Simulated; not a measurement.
# Al_Si (0) in a 126-atom cell of Si3N4 (P6_3/m), part 2 of 2

How does the lattice of Si3N4 (P6_3/m) respond to Al_Si at charge 0, and which states lie at the filling edge? The model is a cell of 126 host atoms with 1 Si taken out and 1 Al put in.

Plane-wave PAW DFT, PBEsol; relaxation and single points of a defect supercell.

So far: Set-up; Geometry, PBEsol.

### 2. Geometry, PBEsol (continued)

Level of this step: plane-wave PAW DFT, PBEsol; relaxation of all atoms of a defect supercell; PAW set soft_1.

Step by step:

```
step  energy less that of the first step (eV)  largest force component (eV/Å)
   1                                   0.0000                          4.1762
   2                                  -3.7155                          2.3058
   3                                  -5.7317                          0.2242
   4                                  -5.7545                          0.0935
   5                                  -5.7569                          0.0418
   6                                  -5.7573                          0.0081
```

The atoms that moved most (Å, from the sites as typed, ahead of the random displacement, the mean shift of all atoms taken out):

```
atom      dx      dy      dz  length
 N71   0.013   0.056  -0.085   0.102
N113   0.014   0.055   0.081   0.099
 N62   0.076  -0.060   0.001   0.097
 N67  -0.057  -0.052  -0.001   0.077
 N76   0.010  -0.054   0.000   0.054
 N35   0.004   0.050  -0.013   0.051
N119   0.005   0.050   0.008   0.051
Si52   0.023  -0.025   0.000   0.034
```

The largest force component ends at 0.0081 eV/Å, within the tolerance of 0.02 eV/Å. The energy fell by 5.76 eV, counted from the randomly displaced start.

Neighbours of Al44 at the end:

```
atom  distance (Å)
N113         1.826
 N71         1.826
 N67         1.835
 N62         1.843
Si86         2.911
 Si2         2.911
Si56         3.026
Si52         3.055
Si89         3.057
Si47         3.058
 N83         3.074
Si49         3.084
Si91         3.085
```

### 3. Single point on the relaxed structure

Defect states can disperse in a cell of this size, so the energy is taken again at a 2×2×2 shifted mesh, on the relaxed structure. This run also reports how far each state near the gap is spread, and the spin density at the nuclei.

The sampling is now a 2×2×2 shifted mesh.

Input file q0_M1.point/input.yaml:

```yaml
crystal:
  checkpoint: "../q0_M1.relax.run"
  host: checkpoint
basis:
  ecutwfc: 420
  xc_grid: 2
hamiltonian:
  xc: pbesol
  pseudopotentials: { kind: paw, paw: { folder: soft_1 }, xc_functional: pbe }
kpoints:
  mp_grid: { grid: [2, 2, 2], shift: [0.5, 0.5, 0.5] }
magnetization:
  spin_polarized: true
  initial_magnetization: 1
  spin_locking: { lock_magnetization: hard }
scf:
  occupations: { method: fermi_dirac, width: 0.01 }
  max_iter: 60
output:
  forces: true
  eigenvalues: true
  charged_corrections:
    epsilon: [4.29, 4.29, 4.37]
    static_epsilon: [8.29, 8.29, 8.25]
    defect_position: [0.352834, 0.473222, 0.583333]
  eigenstates: { localisation: true }
  populations: true
  efg: {}
checkpoint:
  read: "../q0_M1.relax.run"
  write: "../q0_M1.point.run"
  compress: false
  write_wavefunctions: false
  write_every: 100000
```

Command:

```console
$ dft run input.yaml --threads 8 --pin off --max-ram 22609MiB --backend cpu --events-out ev --progress --plain --runs-dir out
```

Numbers of over 12 decimals in the logs are rounded to 6 here.

Output:

```text
[...]
crystal.checkpoint: the structure is that of <dir>, a `relax` run, at its step 6: its result, under pbesol at a charge of 0 e; 126 atoms read, 0 with a starting moment; crystal.structure_sha256 for this input is
[...]
Crystal: 126 atoms, lattice volume = 1318.628 Å³
Basis set: ecut = 420 eV, 25805 PW (Γ), exchange–correlation on 180×180×120 points (8 copies of the dense FFT grid, shifted against one another)
Bands: 414, of which v1, the nominal top of the filled ones, is band 288 counted from 1 (287 counted from 0)
Symmetry: 1 space group operations
[...]
k-points: 4 of 8 (time reversal used)
[...]
Stability of the state it starts from, as read at its close in the collinear treatment: not read negative (Ritz values of 1 − χ₀K, real part plus size of imaginary part, from 1.1 to 1.4, by its mixing steps under no symmetry); [...]
Starting moments: Σ|m| = 1 μB on 126 of 126 sites; this step starts from the density that it was given
[...]
iter 1 solved again at ethr=2.92e-5 eV; its pass at ethr=3.10e-3 eV (dr2=1.68e-1 eV) is discarded
[...]
SCF iter  12: F=-60865.882585 eV  HF=-60865.882585 eV  |F-HF|=5.09e-11  |Δ(HF+E_count)|=   4.68e-9  Δρ=2.29e-7 (↑1.08e-7 ↓2.29e-7)  dr2=2.84e-9  dr2_m=7.94e-11  M=1.000 μB ∫|m|=1.083 μB  ethr=3.02e-12  ⟨swp⟩=3.2  Hψ=6257  notcnv=0
SCF 1 converged in 12 iterations: F = -60865.882585 eV  dr2 = 2.84e-9
[...]
SCF converged after 12 iterations
[...]
Magnetization: 1.0000 μB (288.0000 up, 287.0000 down)
Absolute magnetization: 1.0840 μB (∫|ρ↑−ρ↓|, with the PAW one-centre terms)
[...]
Per-site moments (μB) at R_I (Å): [(-9.887831718217978e-5, 0.713636), (-0.00019465, 0.697546), (-0.000104968, 0.713002), [... 123 left out ...]
Free energy (F): -60865.882585 eV
[...]
Internal energy: -60865.876387 eV  (E = F + TS)
E sigma→0 (E₀):  -60865.879486 eV
Entropy (-TS):   -0.006198 eV (-0.049 meV/atom)
Fermi energy:    7.981248 (↑ 10.298781, ↓ 7.981248) eV
[...]
--- Forces (eV/Å), atoms counted from 1 ---
  atom   1  Si     0.02099075    -0.03074342     0.00096496
  atom   2  Si     0.13074902    -0.11444349     0.00610994
  [... 41 atoms left out ...]
  atom  44  Al     0.05221479    -0.08386758    -0.00377762
  [... 7 atoms left out ...]
  atom  52  Si    -0.00446777     0.14827152     0.00090935
  [... 3 atoms left out ...]
  atom  56  Si    -0.13035596    -0.06562753    -0.01076573
  [... 5 atoms left out ...]
  atom  62  N      0.02577501    -0.00858869     0.00057498
  [... 4 atoms left out ...]
  atom  67  N     -0.02808276     0.01161157     0.00410171
  [... 3 atoms left out ...]
  atom  71  N     -0.02573150     0.07175610     0.01182981
  [... 14 atoms left out ...]
  atom  86  Si     0.13815227    -0.11378246     0.00156255
  [... 4 atoms left out ...]
  atom  91  Si     0.04210800    -0.02280546    -0.03244326
  [... 21 atoms left out ...]
  atom 113  N     -0.02965492     0.06370637     0.00006973
  [... 13 atoms left out ...]
  max |Σ_I F_I| component: 4.69e-6 eV/Å
--- PAW observables at the nuclei: V_zz in 10²¹ V/m², potentials from the cell's mean, atoms counted from 1 ---
  [... 2 lines on atoms farther from the defect left out ...]
  atom   2  Si V_zz =    -1.633772   η = 0.4806   by run symmetry: allowed
            electrostatic potential = -1360.023912 V   contact ρ = 12820.590504 e/Å³   contact ρ_s (e/Å³): all electrons -0.033480, valence -0.033191
  [... 82 lines on atoms farther from the defect left out ...]
  atom  44  Al V_zz =    -0.625608   η = 0.9397   by run symmetry: allowed
[...]
atom  52  Si V_zz =    -1.651337   η = 0.6117   by run symmetry: allowed
[...]
atom  56  Si V_zz =    -1.720633   η = 0.8693   by run symmetry: allowed
[...]
atom  62  N  V_zz =    +2.216995   η = 0.0584   by run symmetry: allowed
[...]
atom  67  N  V_zz =    -3.106786   η = 0.9455   by run symmetry: allowed
[...]
atom  71  N  V_zz =    +2.767776   η = 0.9879   by run symmetry: allowed
[...]
atom  86  Si V_zz =    -1.639360   η = 0.4724   by run symmetry: allowed
[...]
atom  91  Si V_zz =    -1.794245   η = 0.7430   by run symmetry: allowed
[...]
atom 113  N  V_zz =    +2.782403   η = 0.9787   by run symmetry: allowed
[...]
--- Band table (eV; the first three rows and the last of 8) ---
[...]
[... further k-points left out ...]
--- Löwdin populations: 126 sites ---
  site symbol       q [e]    m [muB]
     0     Si      2.6432    -0.0008
     1     Si      2.6452    -0.0028
  [... 41 atoms left out ...]
    43     Al      1.8873    -0.0046
  [... 7 atoms left out ...]
    51     Si      2.6417    -0.0029
  [... 3 atoms left out ...]
    55     Si      2.6419    -0.0033
  [... 5 atoms left out ...]
    61      N      5.9184     0.1427
  [... 4 atoms left out ...]
    66      N      5.9473     0.0323
  [... 3 atoms left out ...]
    70      N      5.9582     0.0326
  [... 14 atoms left out ...]
    85     Si      2.6452    -0.0028
  [... 4 atoms left out ...]
    90     Si      2.6422    -0.0018
  [... 21 atoms left out ...]
   112      N      5.9584     0.0322
  [... 13 atoms left out ...]
  spilling = 0.014007 (of n_electrons = 575.000000)
```

Wall time 5.5 min (8 threads of Arm Neoverse V2, shared host); peak memory 16 GiB; 39 min of CPU time.

Reading the cycles: dr2 is the Hartree energy of the density residual (eV), the measure of convergence; HF is the Harris–Foulkes estimate of the energy, which meets the free energy F at convergence.

Under PBEsol at a 2×2×2 shifted mesh the largest force component on this structure is 0.17 eV/Å, so it isn't at rest in these settings.

States next to the filling edge at the first k-point, on the run's own zero (eigenstates.tsv). The participation number counts the atoms that a state is spread over, of 126; bands count from 0.

```
spin  band  energy (eV)  occupation  participation  largest share on  share
down   282        7.601        1.00           34.1               N66   0.09
down   283        7.662        1.00           57.1               N71   0.05
down   284        7.732        1.00           34.6               N64   0.08
down   285        7.802        1.00           42.0               N66   0.07
down   286        7.881        1.00           43.7               N67   0.07
down   287        7.973        0.70           10.8               N62   0.23
down   288       12.637        0.00           93.8               Si3   0.02
down   289       12.706        0.00          107.0              Si53   0.02
down   290       12.716        0.00           95.0             Si100   0.02
down   291       12.918        0.00           87.2              Si93   0.02
down   292       12.958        0.00           95.1               Si8   0.02
  up   282        7.558        1.00           60.5              N106   0.03
  up   283        7.618        1.00           54.8               N71   0.05
  up   284        7.696        1.00           33.4               N61   0.06
  up   285        7.744        1.00           33.7               N62   0.07
  up   286        7.815        1.00           54.2               N62   0.07
  up   287        7.869        1.00           44.0               N67   0.06
  up   288       12.634        0.00           93.8               Si3   0.02
  up   289       12.702        0.00          107.6              Si53   0.02
  up   290       12.713        0.00           95.4             Si100   0.02
  up   291       12.916        0.00           87.3              Si93   0.02
  up   292       12.955        0.00           95.1               Si8   0.02
```

Valence electrons by atom (Löwdin), nearest atoms first, with the excess over far atoms of the same element, which can also hold differences between inequivalent host sites (the log counts sites from 0):

```
atom  distance from the centre (Å)  electrons  excess
Al44                          0.03      1.887       -
 N67                          1.82      5.947   0.046
 N62                          1.83      5.918   0.017
N113                          1.84      5.958   0.057
 N71                          1.84      5.958   0.057
Si86                          2.91      2.645   0.002
 Si2                          2.91      2.645   0.002
Si56                          3.02      2.642  -0.002
```

The largest moments in the atoms' spheres: N62 0.09, N104 0.05, N20 0.05, N71 0.02, N67 0.02, N113 0.02 μB.

Contact couplings A = (2/3) μ0 ge μB gN μN ρs / (2S h), for each element's most abundant magnetic isotope:

```
atom  isotope  distance from the centre (Å)  contact spin density (e/Å³)  A (MHz)
Al44     27Al                          0.03                      -0.0396     -6.8
Si56     29Si                          3.02                      -0.0511      6.7
Si52     29Si                          3.03                      -0.0494      6.5
Si86     29Si                          2.91                      -0.0335      4.4
 Si2     29Si                          2.91                      -0.0335      4.4
Si98     29Si                          4.18                      -0.0271      3.6
Si94     29Si                          4.18                      -0.0270      3.6
Si14     29Si                          4.18                      -0.0270      3.6
Si10     29Si                          4.18                      -0.0269      3.5
Si49     29Si                          3.07                      -0.0202      2.7
```

### 4. Outcome

| Quantity | Value |
| --- | --- |
| charge | 0 |
| total moment | 1.00 μB, locked in the input |
| energy gained in the first finished relaxation of this state as set up | 5.76 eV, from the randomly displaced start |
| largest displacement from the ideal sites | 0.10 Å |
| neighbours of Al44 | N 1.83, N 1.83, N 1.84, N 1.84, Si 2.91, Si 2.91 Å |
| move of Al44 off its site | 0.02 Å |
| states at the filling edge | filled in part |
| largest moment in an atom's sphere | 0.09 μB on N62 |

In words: At charge 0 the cell relaxes by 5.76 eV from its start (a figure that depends in part on that start) in its first finished relaxation; after the last one (PBEsol) atoms stand up to 0.10 Å from the ideal sites. place-levels (PBEsol) holds charge 0 at 1 μB, and puts (+1/0) at 0.00 eV (with band filling) and (0/−1) at 0.10 eV above the valence top, with a gap of 4.19 eV. The energy fell by 5.757 eV from the randomly displaced start; against the sites as typed, N71 ends farthest off, by 0.10 Å, once the mean shift is taken out. Under PBEsol at a 2×2×2 shifted mesh, some levels at the filling edge are filled in part, under a smearing of 0.01 eV. Keep in mind: the images are only 8.7 Å apart; PBEsol makes the gap too small and tends to spread out bound carriers; force components of up to 0.17 eV/Å remain in a run at the final settings.

[Logs are printed without paths, hosts, clocks, repeated set-up lines and the standing remarks that a program may print on its own settings, such as how far it seeks lower states.]

[Hosts, paths, dates, database ids (printed as entryN), source tags and the programs' standing remarks are cut or masked in the printed files.]

[A defect's name tells the site on which it was built; relaxed atoms can leave that site.]

[For some hosts the program warned that the k-mesh of the response run may be too coarse for force constants and the static dielectric constant; such warnings are not shown here.]
